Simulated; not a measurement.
## TiFe (Pm-3m): phonon inputs changed

Wanted: the effect of changed and faulty phonon settings on TiFe (Pm-3m).

Method: DFT PBEsol, scalar-relativistic, plane waves, PAW.

Most raw output is cut from this account.

### Step 1. Set-up

Symmetry: Pm-3m, No. 221, cubic system. The conventional cell has a = 2.916 Å, b = 2.916 Å, c = 2.916 Å, α = 90.00°, β = 90.00°, γ = 90.00°. Nearest to Ti lie 8 Fe at 2.53 Å. Nearest to Fe lie 8 Ti at 2.53 Å. Farther neighbours are not listed.

### Step 2. Modes at Γ

The cell comes from relaxations at this level that are not shown. The zone centre comes first: it holds the modes that light can see, as far as symmetry allows. No field response is asked, since the mesh shows no gap.

input.yaml

```yaml
crystal:
  lattice:
    - [2.9160918122, 0.0, 0.0]
    - [0.0, 2.9160918122, 0.0]
    - [0.0, 0.0, 2.9160918122]
  atoms:
    - { symbol: Ti, position: [0.5, 0.5, 0.5] }
    - { symbol: Fe, position: [0.0, 0.0, 0.0] }
kpoints:
  mp_grid: { grid: [16, 16, 16] }
hamiltonian:
  xc: pbesol
scf:
  occupations: { method: methfessel_paxton, width: 0.15 }
output:
  eigenvalues: true
phonons:
  method: dfpt
```

The run is started by

```
dft run input.yaml --threads 4 --pin off --max-ram 7168MiB --backend cpu --events-out ev --progress --plain --runs-dir out
```

It took 14 s on 4 threads of Arm Neoverse V1, shared host; peak memory 0.89 GiB.

This run has no spin polarisation, although Fe can carry a moment.

Numbers from this step:

| Quantity | Value |
| --- | --- |
| volume per atom | 12.40 Å³ |
| gap on the k-mesh | 0 eV |
| sum-rule residual before enforcement | 8.79e-5 eV/Å² |
| point group | m-3m |
| highest optical mode at the zone centre (no LO-TO term) | 251.6 cm⁻¹ |
| lowest optical zone-centre mode | 251.6 cm⁻¹ |

Patterns of degenerate modes are one choice out of their space. The modes at Γ (shares of kinetic energy by element, %):

| mode | frequency (cm⁻¹) | symmetry | Ti % | Fe % |
| --- | --- | --- | --- | --- |
| 1 | 0.0 | acoustic | 46 | 54 |
| 2 | 0.0 | acoustic | 46 | 54 |
| 3 | 0.0 | acoustic | 46 | 54 |
| 4 | 251.6 | T1u | 54 | 46 |
| 5 | 251.6 | T1u | 54 | 46 |
| 6 | 251.6 | T1u | 54 | 46 |

Displacements in mode 4 (251.6 cm⁻¹), the largest set to 1:
```
Ti1  0.11  1.00  0.00
Fe2 -0.09 -0.86  0.00
```

Before it was imposed, the acoustic sum rule was missed by 8.8e-5 eV/Å². Small misses are needed for a sound result but don't prove that mesh and cutoff are converged. The lowest optical mode is real, 252 cm⁻¹.

### Step 3. Response at finite wavevector

Stability and thermal properties need the whole zone. Linear response on a 4×4×4 q mesh gives force constants as far as a supercell of that size would.

input.yaml: that of step 2 with these lines changed.

```diff
@@ -18 +18,8 @@
   method: dfpt
+  qmesh: [4, 4, 4]
+  temperatures: { t_max: 1000, t_step: 50 }
+  qpath:
+    path:
+      - [[0.0, 0.0, 0.0], [0.0, 0.5, 0.0], [0.5, 0.5, 0.0], [0.0, 0.0, 0.0], [0.5, 0.5, 0.5], [0.0, 0.5, 0.0]]
+      - [[0.5, 0.5, 0.5], [0.5, 0.5, 0.0]]
+    npoints: 10
```

Run time: 7.6 min. Hardware: 4 threads; peak memory 3.1 GiB; 29 min of CPU time.

This step gave:

| Item | Value |
| --- | --- |
| sum-rule residual before enforcement | 8.24e-5 eV/Å² |
| lowest frequency on the path | 0 cm⁻¹ |
| highest frequency on the path or at a solved wavevector | 392.7 cm⁻¹ |
| mean frequency | 240.5 cm⁻¹ |
| Debye temperature (second moment) | 460 K |
| logarithmic mean frequency | 231.7 cm⁻¹ |
| lowest mode on the q mesh (acoustic modes at Γ apart) | 96.19 cm⁻¹ |
| zero-point energy per atom | 44.72 meV |
| heat capacity at 300 K | 22.24 J/(mol atoms K) |
| vibrational entropy at 300 K | 23.72 J/(mol atoms K) |

Frequencies (cm⁻¹) solved at each irreducible wavevector; negative means imaginary. Frequencies by wavevector, by row:

| q in reciprocal lattice units | star | mode 1 | mode 2 | mode 3 | mode 4 | mode 5 | mode 6 |
| --- | --- | --- | --- | --- | --- | --- | --- |
| 0 0 0 | 1 | 0 | 0 | 0 | 251.6 | 251.6 | 251.6 |
| 0 0 0.25 | 6 | 96.2 | 96.2 | 193.1 | 236.5 | 236.5 | 334.3 |
| 0 0 -0.5 | 3 | 155.6 | 155.6 | 210.2 | 210.2 | 267.8 | 392.7 |
| 0 0.25 0.25 | 12 | 131.4 | 167.1 | 229.4 | 233.6 | 283.6 | 310.6 |
| 0 0.25 -0.5 | 12 | 168.5 | 213.2 | 223.9 | 228.1 | 274.2 | 350.2 |
| 0 -0.5 -0.5 | 3 | 178.2 | 210.9 | 241.3 | 241.3 | 313 | 313 |
| 0.25 0.25 0.25 | 8 | 195.2 | 195.2 | 246.2 | 274.6 | 274.6 | 286.3 |
| 0.25 0.25 -0.5 | 12 | 229.1 | 234.8 | 241.6 | 244.4 | 274.1 | 325.2 |
| 0.25 -0.5 -0.5 | 6 | 247.1 | 248 | 252.1 | 252.1 | 310.6 | 310.6 |
| -0.5 -0.5 -0.5 | 1 | 269.6 | 269.6 | 269.6 | 304.1 | 304.1 | 304.1 |

Symmetry leaves 10 wavevectors to solve. The lowest mode among them, the acoustic zeros apart, lies at q = (0, 0, 0.25) and is real, 96.2 cm⁻¹.

### Step 4. Test: a key typed from memory

The change under test: a key typed from memory. Against the base run the input also has no q mesh and a cap on SCF iterations.

input.yaml, the sections that differ from step 3:

```yaml
scf:
  occupations: { method: methfessel_paxton, width: 0.15 }
  max_iter: 50
phonons:
  method: dfpt
  eigenvector: [2, 2, 2]
# crystal, kpoints, hamiltonian, output: as in step 3
```

The job ended after 0.01 s (4 threads; peak memory 0.18 GiB).

The program refused the input before any cycle.

The program's message: “Error: YAML parse error: error: line 20 column 3: unknown field `eigenvector`, expected one of method, supercell, amplitude, qpath, qmesh, interpolated_qmesh, qpoints, eigenvectors, temperatures, dr2_ …”

A key was misspelt on purpose.

### Step 5. Test: a typed displacement of 0.01 Å

The change under test: a typed displacement of 0.01 Å. A short step drowns in force noise and a long one picks up anharmonic terms. Against the base run the input also has finite displacements, to which this key belongs, in place of linear response, in a 2×2×2 supercell.

input.yaml, the sections that differ from step 4:

```yaml
scf:
  occupations: { method: methfessel_paxton, width: 0.15 }
phonons:
  method: fd
  supercell: [2, 2, 2]
  temperatures: { t_max: 1000, t_step: 50 }
  qpath:
    path:
      - [[0.0, 0.0, 0.0], [0.0, 0.5, 0.0], [0.5, 0.5, 0.0], [0.0, 0.0, 0.0], [0.5, 0.5, 0.5], [0.0, 0.5, 0.0]]
      - [[0.5, 0.5, 0.5], [0.5, 0.5, 0.0]]
    npoints: 10
  amplitude: 0.01
# crystal, kpoints, hamiltonian, output: as in step 4
```

Elapsed: 85 s, on 4 threads; peak memory 2 GiB.

The run was cut off at its time limit.

The program's message: “Warning: RAYON”

### Step 6. Test: a typed displacement of 0.0005 Å

The change under test: a typed displacement of 0.0005 Å. A short step drowns in force noise and a long one picks up anharmonic terms. Against the base run the input also has finite displacements, to which this key belongs, in place of linear response, in a 2×2×2 supercell.

input.yaml: that of step 5 with these lines changed.

```diff
@@ -25,2 +25,2 @@
     npoints: 10
-  amplitude: 0.01
+  amplitude: 0.0005
```

Wall time 85 s (4 threads); peak memory 2 GiB.

The run was cut off at its time limit.

The program's message: “Warning: RAYON”

### Step 7. Test: SCF threshold 1e-07 eV

The change under test: SCF threshold 1e-07 eV. Left out, the threshold of a response run is 1e-10 eV or tighter, since second derivatives need a tighter ground state than energies do; the typed value is looser. Against the base run the input also has a 2×2×2 q mesh.

input.yaml: that of step 6 with these lines changed.

```diff
@@ -14,2 +14,3 @@
   occupations: { method: methfessel_paxton, width: 0.15 }
+  convergence: { dr2_threshold: 1.0e-07 }
 output:
@@ -17,4 +18,4 @@
 phonons:
-  method: fd
-  supercell: [2, 2, 2]
+  method: dfpt
+  qmesh: [2, 2, 2]
   temperatures: { t_max: 1000, t_step: 50 }
@@ -25,2 +26 @@
     npoints: 10
-  amplitude: 0.0005
```

Run time: 67 s. Hardware: 4 threads; peak memory 1.3 GiB.

The run was cut off at the time limit after its SCF cycle had converged; no result of it is taken.

The program's message: “Warning: RAYON”

### Step 8. Outcome

```
highest optical mode at the zone centre (no LO-TO term), base : 252 cm⁻¹
lowest optical zone-centre mode, base                         : 252 cm⁻¹
```

**Reading.** With a key typed from memory the run was refused at the start: a misspelt key. With a typed displacement of 0.01 Å the run was stopped at its time limit after 85 s, which says nothing on the setting. With a typed displacement of 0.0005 Å the run was stopped at its time limit after 85 s, which says nothing on the setting. With SCF threshold 1e-07 eV the run was stopped at its time limit after 67 s, which says nothing on the setting. With no gap, or one that is small against the smearing, the frequencies hang on the k mesh and the smearing, most of all near Kohn anomalies. The phonon runs are without spin polarisation, although Fe often carries a moment. These are harmonic frequencies at zero temperature: anharmonic shifts, linewidths and thermal expansion are left out.

[Logs are printed without paths, hosts, clocks, repeated set-up lines and the standing remarks that a program may print on its own settings, such as how far it seeks lower states.]

[Hosts, paths, dates, database ids (printed as entryN), source tags and the programs' standing remarks are cut or masked in the printed files.]
